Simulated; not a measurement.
**ZrMnF6: parallel and opposed starts**

Does ZrMnF6 prefer parallel or opposed moments?

Main program and level: unnamed code; LDA with U = 4 eV on Mn d; plane-wave spin-polarised DFT, collinear, default PAW files, self-consistent single point.

**1. Starting point**

Symmetry: Fm-3m, No. 225, cubic system. Conventional cell: a = 8.228 Å, b = 8.228 Å, c = 8.228 Å, α = 90.00°, β = 90.00°, γ = 90.00°. Nearest to Zr lie 6 F at 2.02 Å. Nearest to Mn lie 6 F at 2.10 Å. Nearest to F lie 1 Zr at 2.02 Å and 1 Mn at 2.10 Å. Farther neighbours and most contacts between anions are not listed.

Structure file:

```cif
data_structure
_symmetry_space_group_name_H-M 'P 1'
_symmetry_Int_Tables_number 1
_cell_length_a 5.8184
_cell_length_b 5.8184
_cell_length_c 5.8184
_cell_angle_alpha 60.000
_cell_angle_beta 60.000
_cell_angle_gamma 60.000
_cell_volume 139.28
loop_
_atom_site_label
_atom_site_type_symbol
_atom_site_fract_x
_atom_site_fract_y
_atom_site_fract_z
_atom_site_occupancy
Zr1 Zr 0.50000 0.50000 0.50000 1
Mn2 Mn 0.00000 0.00000 0.00000 1
F3 F 0.74500 0.25500 0.25500 1
F4 F 0.25500 0.74500 0.74500 1
F5 F 0.25500 0.74500 0.25500 1
F6 F 0.74500 0.25500 0.74500 1
F7 F 0.25500 0.25500 0.74500 1
F8 F 0.74500 0.74500 0.25500 1
```

**2. Run 1 (ferro +)**

A self-consistent run from these starting moments shows which magnetic state they lead to.

All moments start parallel, the simplest order.

Contents of input.yaml:

```yaml
crystal:
  lattice:
    - [0.0, 4.11419773, 4.11419773]
    - [4.11419773, 0.0, 4.11419773]
    - [4.11419773, 4.11419773, 0.0]
  atoms:
    - { symbol: Zr, position: [0.5, 0.5, 0.5] }
    - { symbol: Mn, position: [0.0, 0.0, 0.0], spin: 4.5 }
    - { symbol: F, position: [0.74499932, 0.25500068, 0.25500068] }
    - { symbol: F, position: [0.25500068, 0.74499932, 0.74499932] }
    - { symbol: F, position: [0.25500068, 0.74499932, 0.25500068] }
    - { symbol: F, position: [0.74499932, 0.25500068, 0.74499932] }
    - { symbol: F, position: [0.25500068, 0.25500068, 0.74499932] }
    - { symbol: F, position: [0.74499932, 0.74499932, 0.25500068] }
magnetization:
  spin_polarized: true
kpoints:
  mp_grid: { grid: [6, 6, 6] }
hamiltonian:
  xc: lda
  hubbard:
    sites: [{ species: Mn, l: d, u_eff: 4.0 }]
    projectors: ortho-atomic
scf:
  occupations: { method: fermi_dirac, width: 0.1 }
checkpoint:
  write: ground.run
  compress: false
  write_wavefunctions: false
  write_every: 100000
```

The run is started by

```
> dft run input.yaml --threads 4 --pin off --max-ram 8192MiB --backend cpu --events-out ev --progress --plain --runs-dir out
```

Numbers of over 12 decimals in the logs are rounded to 6 here.

Log:

```text
Engine: dft, x86_64-unknown-linux-gnu
Pseudopotentials: kind: paw
Pseudopotential: Zr, paw, valence charge 12, recommended cutoff 420 eV (normal), Zr.paw
Pseudopotential: Mn, paw, valence charge 15, recommended cutoff 420 eV (normal), Mn.paw
Pseudopotential: F, paw, valence charge 7, recommended cutoff 420 eV (normal), F.paw
Functional definition: SPW92
  exchange = slater_x
  correlation = pw_c
Crystal: 8 atoms, lattice volume = 139.279 Å³
Basis set: ecut = 420 eV, 2733 PW (Γ)
Bands: 45, of which v1, the nominal top of the filled ones, is band 35 counted from 1 (34 counted from 0)
Symmetry: 48 space group operations
Space group: Fm-3m (ITA 225), of the structure as read, at distance tolerance 5.2e-5 Å
Magnetic group: BNS 225.116 (UNI 1618), of the structure as read, at distance tolerance 5.2e-5 Å
k-points: 16 of 216
Non-local potential: Zr, projectors of the file, l = 0: 3, l = 1: 2, l = 2: 2, l = 3: 2
Non-local potential: Mn, projectors of the file, l = 0: 3, l = 1: 2, l = 2: 3, l = 3: 1
Non-local potential: F, projectors of the file, l = 0: 2, l = 1: 2, l = 2: 1
PAW form: soft (Blöchl's): semilocal exchange-correlation on the pseudo side does not see the compensation charge
PAW frozen core: Zr, regenerated for the run's functional, and the local potential with it (the file was generated under x = pbe(κ = 0.804, μ = 0.219515), c = pbe(β = 0.066725))
PAW frozen core: Mn, regenerated for the run's functional, and the local potential with it (the file was generated under x = pbe(κ = 0.804, μ = 0.219515), c = pbe(β = 0.066725))
PAW frozen core: F, regenerated for the run's functional, and the local potential with it (the file was generated under x = pbe(κ = 0.804, μ = 0.219515), c = pbe(β = 0.066725))
PAW one-centre angular grid: Zr, 590 points (default); XC on 64 Gauss nodes
PAW one-centre angular grid: Mn, 590 points (default); XC on 64 Gauss nodes
PAW one-centre angular grid: F, 110 points (default); XC on 64 Gauss nodes
Initial density: superposition of atomic densities (chi_scale 0.1, normalization cell, long waves kept (reshape's long-wave potential 0.02 eV rms))
Starting moments: Σ|m| = 4.5 μB on 1 of 8 sites
Initial wavefunctions: pseudopotential atomic-orbital guess
Functional: x = slater, c = lda
SCF iter   1: F=—  HF=-12705.731715 eV  |F-HF|=—  |Δ(HF+E_count)|=         —  Δρ=3.24e-1 (↑1.13e-1 ↓3.24e-1)  dr2=2.76e2  dr2_m=1.69e1  M=1.903 μB ∫|m|=1.913 μB  β_m=0.30  ethr=3.10e-3  ⟨swp⟩=6.5  Hψ=5795  notcnv=0
preconditioner: auto → none  [metal: Δε(μ)=0.006 eV  Ē_g=14.299 eV  σ=0.100 eV  W_gap=0.02  n_scr=26 (ndim 8)  ℏωp=24.2 eV  f_vac=0.248  D(μ)=15.32/eV (n_scr^D=180)  sad-step TF]
SCF iter   2: F=—  HF=-12689.677167 eV  |F-HF|=—  |Δ(HF+E_count)|=    1.61e1  Δρ=7.73e-2 (↑4.52e-2 ↓7.73e-2)  dr2=7.08e0  dr2_m=1.99e0  M=5.000 μB ∫|m|=5.000 μB  β_m=1.00  ethr=3.10e-3  ⟨swp⟩=4.2  Hψ=4171  notcnv=0  defer=81
preconditioner: auto → Resta (q_TF=auto, 2.427 Å⁻¹)  ε∞=3.6  [insulator: Δε(μ)=1.768 eV  Ē_g=14.237 eV  σ=0.100 eV  W_gap=1.00  n_scr=26 (ndim 8)  ℏωp=22.9 eV  f_vac=0.234  D(μ)=0.00/eV (n_scr^D=0)  ε∞_Penn≈3.6]
spin=Collinear: Resta preconditioning applied to the charge; magnetization (m = ρ↑ − ρ↓) channel mixes plain (no charge-response kernel on spin).
SCF iter   3: F=—  HF=-12687.885895 eV  |F-HF|=—  |Δ(HF+E_count)|=    1.79e0  Δρ=2.95e-2 (↑2.35e-2 ↓2.95e-2)  dr2=2.24e0  dr2_m=4.44e-2  M=5.000 μB ∫|m|=5.002 μB  β_m=1.00  ethr=3.10e-3  ⟨swp⟩=3.5  Hψ=3258  notcnv=0  defer=43
SCF iter   4: F=—  HF=-12688.129076 eV  |F-HF|=—  |Δ(HF+E_count)|=   2.43e-1  Δρ=1.29e-2 (↑1.29e-2 ↓8.07e-3)  dr2=2.89e-1  dr2_m=6.90e-2  M=5.000 μB ∫|m|=5.001 μB  β_m=0.30  ethr=3.10e-3  ⟨swp⟩=3.5  Hψ=3280  notcnv=0  defer=67
Mixer restart at iter 4: flushing history
spin-set hold released at iteration 4 (site moments contracting): the magnetisation degrees of freedom join the quasi-Newton model from the next iteration; the mixer history was flushed
SCF iter   5: F=—  HF=-12688.432251 eV  |F-HF|=—  |Δ(HF+E_count)|=   3.03e-1  Δρ=6.10e-3 (↑6.10e-3 ↓5.55e-3)  dr2=1.05e-1  dr2_m=2.61e-2  M=5.000 μB ∫|m|=5.002 μB  β_m=0.57  ethr=4.18e-4  ⟨swp⟩=2.5  Hψ=2598  notcnv=0  defer=64
SCF iter   6: F=—  HF=-12688.798077 eV  |F-HF|=—  |Δ(HF+E_count)|=   3.66e-1  Δρ=3.61e-3 (↑3.61e-3 ↓2.82e-3)  dr2=3.10e-2  dr2_m=3.91e-3  M=5.000 μB ∫|m|=5.001 μB  β_m=0.57  ethr=1.53e-4  ⟨swp⟩=2.7  Hψ=2829  notcnv=0  defer=64
SCF iter   7: F=—  HF=-12688.803862 eV  |F-HF|=—  |Δ(HF+E_count)|=   5.78e-3  Δρ=6.78e-4 (↑6.14e-4 ↓6.78e-4)  dr2=4.35e-3  dr2_m=1.75e-4  M=5.000 μB ∫|m|=5.001 μB  β_m=0.76  ethr=4.50e-5  ⟨swp⟩=2.3  Hψ=2421  notcnv=0  defer=64
SCF iter   8: F=—  HF=-12688.806369 eV  |F-HF|=—  |Δ(HF+E_count)|=   2.51e-3  Δρ=6.33e-4 (↑6.33e-4 ↓4.62e-4)  dr2=1.44e-3  dr2_m=3.06e-5  M=5.000 μB ∫|m|=5.001 μB  β_m=0.74  ethr=6.30e-6  ⟨swp⟩=2.0  Hψ=2351  notcnv=0  defer=64
SCF iter   9: F=—  HF=-12688.807064 eV  |F-HF|=—  |Δ(HF+E_count)|=   6.95e-4  Δρ=1.06e-4 (↑1.06e-4 ↓1.06e-4)  dr2=1.29e-4  dr2_m=2.45e-6  M=5.000 μB ∫|m|=5.001 μB  β_m=0.87  ethr=2.09e-6  ⟨swp⟩=2.1  Hψ=2326  notcnv=0  defer=64
SCF iter  10: F=—  HF=-12688.807325 eV  |F-HF|=—  |Δ(HF+E_count)|=   2.61e-4  Δρ=2.23e-5 (↑2.07e-5 ↓2.23e-5)  dr2=1.49e-6  dr2_m=3.23e-7  M=5.000 μB ∫|m|=5.001 μB  β_m=0.93  ethr=1.88e-7  ⟨swp⟩=2.0  Hψ=1844  notcnv=0  defer=64
SCF iter  11: F=—  HF=-12688.807333 eV  |F-HF|=—  |Δ(HF+E_count)|=   8.48e-6  Δρ=6.24e-6 (↑6.24e-6 ↓4.11e-6)  dr2=1.19e-7  dr2_m=3.09e-9  M=5.000 μB ∫|m|=5.001 μB  β_m=0.97  ethr=2.15e-9  ⟨swp⟩=2.0  Hψ=1988  notcnv=0  defer=65
SCF iter  12: F=-12688.807334 eV  HF=-12688.807334 eV  |F-HF|=1.56e-8  |Δ(HF+E_count)|=   5.39e-7  Δρ=1.63e-6 (↑1.63e-6 ↓7.25e-7)  dr2=4.21e-9  dr2_m=7.31e-10  M=5.000 μB ∫|m|=5.001 μB  ethr=1.45e-10  ⟨swp⟩=9.7  Hψ=4732  notcnv=0
SCF 1 converged in 12 iterations: F = -12688.807334 eV  dr2 = 4.21e-9
  greatest PAW one-centre occupation: 1.005 electrons in one spin orbital (limit 2), on the Mn atom at site 1 (counted from 0), in its partial waves of l = 1
SCF converged after 12 iterations
Magnetization: 5.0000 μB (37.0000 up, 32.0000 down)
Absolute magnetization: 5.0010 μB (∫|ρ↑−ρ↓|, with the PAW one-centre terms)
Spin contamination: 0.0030 ħ² per cell (⟨S²⟩ above its minimum at these occupations)
Per-site moments (μB) at R_I (Å): [(0.015944, 0.831580), (4.215112, 0.865527), (0.021814, 0.831580), (0.021814, 0.831580), (0.021814, 0.831580), (0.021814, 0.831580), (0.021814, 0.831580), (0.021814, 0.831580)]
Free energy (F): -12688.807334 eV
Harris-Foulkes:  -12688.807334 eV  (|F-HF|=1.56e-8)
Internal energy: -12688.807334 eV  (E = F + TS)
E sigma→0 (E₀):  -12688.807334 eV
Fermi energy:    3.816304 eV
--- Per-component energies (eV) ---
  E_band       = -968.392758
  E_kinetic    = 1858.126729
  E_local      = -8723.882339  (includes V_loc(G=0)·N_el)
  E_nonlocal   = 793.624895
  E_hartree    = 3420.179983
  E_xc         = -734.294162
  E_vxc        = -932.479301  (∫ρ·V_xc dr)
  E_hubbard    = 0.459567  (on-site DFT+U / exact-exchange correction)
  E_vhub       = -9.486429  (the Hubbard potential's part of the band-sum identity)
  E_paw        = -5223.602967  (= ΣΔE_a)
  E_vpaw       = -794.668786  (= ΣTr[D̂ρ^β])
  E_aug_tail   = 0.012259  (compensation charges beyond the density's cutoff)
  E_ewald      = -4080.865164
  E_core_change = 1.433864  (= ΣΔE_core)
  E_smearing   = -0.000000  (= −TS)
  E_closure    = 0.000000  (closes the sum)
  Σ components = -12688.807334   (vs F -12688.807334, Δ=0.00e0)
Occupation matrices written to <dir>
```

The job ended after 10 s (4 threads of Intel Xeon Platinum 8259CL at 2.50GHz (Skylake/Cascade Lake), shared host; peak memory 0.68 GiB).

Reading the cycles: dr2 is the Hartree energy of the density residual (eV), the measure of convergence; HF is the Harris–Foulkes estimate of the energy, which meets the free energy F at convergence.

Site moment by atom:

```csv
atom,site moment (μB)
Zr1,0.02
Mn2,4.22
F3,0.02
F4,0.02
F5,0.02
F6,0.02
F7,0.02
F8,0.02
```

The run ends ferromagnetic, with moments up to 4.22 μB.

**3. Run 2 (antiferro q=(0,1/2,1/2) +−)**

Wavevectors q are in fractions of the reciprocal vectors of the first cell as typed.

Opposed moments come next; the k mesh has the same density, so that energies compare.

The shells start from the occupation matrices of the lowest run so far, in the hope that the orders share one orbital state.

This order needs a doubled cell of 16 atoms.

Contents of input.yaml:

```yaml
crystal:
  lattice:
    - [0.0, 4.11419773, 4.11419773]
    - [8.22839546, 0.0, 8.22839546]
    - [8.22839546, 4.11419773, 4.11419773]
  atoms:
    - { symbol: Zr, position: [0.5, 0.0, 0.5] }
    - { symbol: Zr, position: [0.5, 0.5, 0.5] }
    - { symbol: Mn, position: [0.0, 0.0, 0.0], spin: 4.5 }
    - { symbol: Mn, position: [0.0, 0.5, 0.0], spin: -4.5 }
    - { symbol: F, position: [0.74499932, 0.0, 0.25500068] }
    - { symbol: F, position: [0.74499932, 0.5, 0.25500068] }
    - { symbol: F, position: [0.25500068, 0.0, 0.74499932] }
    - { symbol: F, position: [0.25500068, 0.5, 0.74499932] }
    - { symbol: F, position: [0.25500068, 0.24499932, 0.25500068] }
    - { symbol: F, position: [0.25500068, 0.74499932, 0.25500068] }
    - { symbol: F, position: [0.74499932, 0.75500068, 0.74499932] }
    - { symbol: F, position: [0.74499932, 0.25500068, 0.74499932] }
    - { symbol: F, position: [0.25500068, 0.75500068, 0.74499932] }
    - { symbol: F, position: [0.25500068, 0.25500068, 0.74499932] }
    - { symbol: F, position: [0.74499932, 0.24499932, 0.25500068] }
    - { symbol: F, position: [0.74499932, 0.74499932, 0.25500068] }
magnetization:
  spin_polarized: true
kpoints:
  mp_grid: { grid: [6, 3, 6] }
hamiltonian:
  xc: lda
  hubbard:
    occupation_matrices:
      a1_more:
        matrix:
          - [0.9933, 0.0, 0.0, 0.0, 0.0]
          - [0.0, 0.9977, 0.0, 0.0, 0.0]
          - [0.0, 0.0, 0.9977, 0.0, 0.0]
          - [0.0, 0.0, 0.0, 0.9933, 0.0]
          - [0.0, 0.0, 0.0, 0.0, 0.9977]
      a1_less:
        matrix:
          - [0.076, 0.0, 0.0, 0.0, 0.0]
          - [0.0, 0.0237, 0.0, 0.0, 0.0]
          - [0.0, 0.0, 0.0237, 0.0, 0.0]
          - [0.0, 0.0, 0.0, 0.076, 0.0]
          - [0.0, 0.0, 0.0, 0.0, 0.0237]
    sites:
      - { site: 2, l: d, u_eff: 4.0, starting_ns: [{ spin: up, occupation_matrix: a1_more }, { spin: down, occupation_matrix: a1_less }] }
      - { site: 3, l: d, u_eff: 4.0, starting_ns: [{ spin: up, occupation_matrix: a1_less }, { spin: down, occupation_matrix: a1_more }] }
    projectors: ortho-atomic
scf:
  occupations: { method: fermi_dirac, width: 0.1 }
  lower_state_search: "off"
checkpoint:
  write: ground.run
  compress: false
  write_wavefunctions: false
  write_every: 100000
```

Log:

```text
basis.fft_grid_basis auto: the FFT boxes are laid along the combinations [[1, 0, 0], [0, 1, -1], [-1, 0, 1]] of the cell's own vectors, 5.818, 5.818 and 8.228 Å long. The dense box has 40×40×60 points. Along the cell's own vectors, as sized, it would have 40×80×72, 2.40 times as many. basis.fft_grid_basis: typed keeps the cell's own vectors: state it where this run's energies or levels are differenced outside the engine with another run's, or held beside a run that keeps those vectors.
[...]
Crystal: 16 atoms, lattice volume = 278.558 Å³
Basis set: ecut = 420 eV, 5495 PW (Γ), FFT grids on a1, a2−a3, −a1+a3
Bands: 90, of which v1, the nominal top of the filled ones, is band 69 counted from 1 (68 counted from 0)
Symmetry: 16 space group operations
[...]
k-points: 20 of 108
[...]
Starting moments: Σ|m| = 9 μB on 2 of 16 sites
Starting magnetic order: antiferromagnet; a translation exchanges its spin sublattices: spin-degenerate at every k-point
[...]
SCF iter   1: F=—  HF=-25411.152338 eV  |F-HF|=—  |Δ(HF+E_count)|=         —  Δρ=2.45e-1 (↑2.45e-1 ↓2.45e-1)  dr2=5.64e2  dr2_m=3.49e1  M=0.000 μB ∫|m|=2.974 μB  β_m=0.30  ethr=3.10e-3  ⟨swp⟩=4.6  Hψ=6339  notcnv=0  defer=140
[...]
SCF iter  14: F=-25377.615662 eV  HF=-25377.615662 eV  |F-HF|=7.83e-8  |Δ(HF+E_count)|=   2.25e-8  Δρ=3.37e-6 (↑3.37e-6 ↓3.37e-6)  dr2=8.17e-8  dr2_m=3.80e-10  M=0.000 μB ∫|m|=9.962 μB  ethr=1.12e-11  ⟨swp⟩=1.0  Hψ=4904  notcnv=0
SCF 1 converged in 14 iterations: F = -25377.615662 eV  dr2 = 8.17e-8
[...]
SCF converged after 14 iterations
an eigenvalue changed by more than its tolerance at an iteration that met the thresholds in force, so the SCF went on 2 times, its first undamped step at iteration 13: the last check found none over its tolerance
Magnetization: 0.0000 μB (69.0000 up, 69.0000 down)
Absolute magnetization: 9.9621 μB (∫|ρ↑−ρ↓|, with the PAW one-centre terms)
[...]
Per-site moments (μB) at R_I (Å): [(-0.00531435, 0.831580), (0.00531435, 0.831580), (4.214925, 0.865527), (-4.214925, 0.865527), (0.021184, 0.831580), (-0.021184, 0.831580), (0.021184, 0.831580), (-0.021184, 0.831580), (-0.021503, 0.831580), (0.021503, 0.831580), (-0.021503, 0.831580), (0.021503, 0.831580), (-0.021503, 0.831580), (0.021503, 0.831580), (-0.021503, 0.831580), (0.021503, 0.831580)]
Free energy (F): -25377.615662 eV
[...]
Internal energy: -25377.615662 eV  (E = F + TS)
E sigma→0 (E₀):  -25377.615662 eV
Fermi energy:    3.822984 eV
[...]
--- Specified on-site occupations, and those of the state reported ---
  electrons in the specified blocks: 10.4056 specified, 10.4056 found
  site 2 (l=d) ↑: largest change of an orbital's occupation 0.0000; electrons 4.9797 specified, 4.9797 found; spectral distance 0.0000
  site 3 (l=d) ↓: largest change of an orbital's occupation 0.0000; electrons 4.9797 specified, 4.9797 found; spectral distance 0.0000
[...]
Occupation matrices written to <dir>
```

Run time: 19 s. Hardware: 4 threads; peak memory 1.5 GiB; 72 s of CPU time.

Site moment by atom:

```csv
atom,site moment (μB)
Zr1,-0.01
Zr2,0.01
Mn3,4.21
Mn4,-4.21
F5,0.02
F6,-0.02
F7,0.02
F8,-0.02
F9,-0.02
F10,0.02
F11,-0.02
F12,0.02
F13,-0.02
F14,0.02
F15,-0.02
F16,0.02
```

The run ends antiferromagnetic, with moments up to 4.21 μB, 0.0621 meV an atom below the first run in free energy.

**4. Order 3, typed as antiferro q=(0,0,1/2) +−**

A self-consistent run from these starting moments shows which magnetic state they lead to.

To compare like with like, the orbital state of the lowest run so far is carried over.

This order needs a doubled cell of 16 atoms.

This run holds the same structure in another cell (b 11.637 → 5.818 Å, c 10.078 → 11.637 Å, α 30.0 → 60.0°, β 54.7 → 60.0°).

input.yaml, the sections that differ from step 3:

```yaml
crystal:
  lattice:
    - [0.0, 4.11419773, 4.11419773]
    - [4.11419773, 0.0, 4.11419773]
    - [8.22839546, 8.22839546, 0.0]
  atoms:
    - { symbol: Zr, position: [0.5, 0.5, 0.25] }
    - { symbol: Zr, position: [0.5, 0.5, 0.75] }
    - { symbol: Mn, position: [0.0, 0.0, 0.0], spin: 4.5 }
    - { symbol: Mn, position: [0.0, 0.0, 0.5], spin: -4.5 }
    - { symbol: F, position: [0.74499932, 0.25500068, 0.12750034] }
    - { symbol: F, position: [0.74499932, 0.25500068, 0.62750034] }
    - { symbol: F, position: [0.25500068, 0.74499932, 0.37249966] }
    - { symbol: F, position: [0.25500068, 0.74499932, 0.87249966] }
    - { symbol: F, position: [0.25500068, 0.74499932, 0.12750034] }
    - { symbol: F, position: [0.25500068, 0.74499932, 0.62750034] }
    - { symbol: F, position: [0.74499932, 0.25500068, 0.37249966] }
    - { symbol: F, position: [0.74499932, 0.25500068, 0.87249966] }
    - { symbol: F, position: [0.25500068, 0.25500068, 0.37249966] }
    - { symbol: F, position: [0.25500068, 0.25500068, 0.87249966] }
    - { symbol: F, position: [0.74499932, 0.74499932, 0.12750034] }
    - { symbol: F, position: [0.74499932, 0.74499932, 0.62750034] }
kpoints:
  mp_grid: { grid: [6, 6, 3] }
# magnetization, hamiltonian, scf, checkpoint: as in step 3
```

Log:

```text
[...]
Crystal: 16 atoms, lattice volume = 278.558 Å³
Basis set: ecut = 420 eV, 5497 PW (Γ)
Bands: 90, of which v1, the nominal top of the filled ones, is band 69 counted from 1 (68 counted from 0)
Symmetry: 12 space group operations
[...]
k-points: 16 of 108
[...]
Starting moments: Σ|m| = 9 μB on 2 of 16 sites
[...]
Free energy (F): -25377.617266 eV
[...]
Internal energy: -25377.617266 eV  (E = F + TS)
E sigma→0 (E₀):  -25377.617266 eV
Fermi energy:    3.777682 eV
[...]
--- Specified on-site occupations, and those of the state reported ---
  electrons in the specified blocks: 10.4056 specified, 10.4061 found
[...]
Occupation matrices written to <dir>
[key lines of the parts left out:]
SCF converged after 14 iterations
Magnetization: 0.0000 μB (69.0000 up, 69.0000 down)
```

Elapsed: 17 s, on 4 threads; peak memory 1.4 GiB.

Site moment by atom:

| atom | site moment (μB) |
| --- | --- |
| Zr1 | 0.00 |
| Zr2 | 0.00 |
| Mn3 | 4.21 |
| Mn4 | -4.21 |
| F5 | 0.02 |
| F6 | -0.02 |
| F7 | -0.02 |
| F8 | 0.02 |
| F9 | 0.02 |
| F10 | -0.02 |
| F11 | -0.02 |
| F12 | 0.02 |
| F13 | -0.02 |
| F14 | 0.02 |
| F15 | 0.02 |
| F16 | -0.02 |

The run ends antiferromagnetic, with moments up to 4.21 μB, 0.162 meV an atom below the first run in free energy.

(Part 1 of 2 ends here.)

[Logs and program files are shortened in this print: banners, set-up blocks, solver, clock and traceback lines can be left out without a mark of their own.]

[Logs are printed without paths, hosts, clocks, repeated set-up lines and the standing remarks that a program may print on its own settings, such as how far it seeks lower states.]

[Hosts, paths, dates, database ids (printed as entryN), source tags and the programs' standing remarks are cut or masked in the printed files.]

[Where a cell is said to come from a database of computed structures, the database is the Materials Project.]
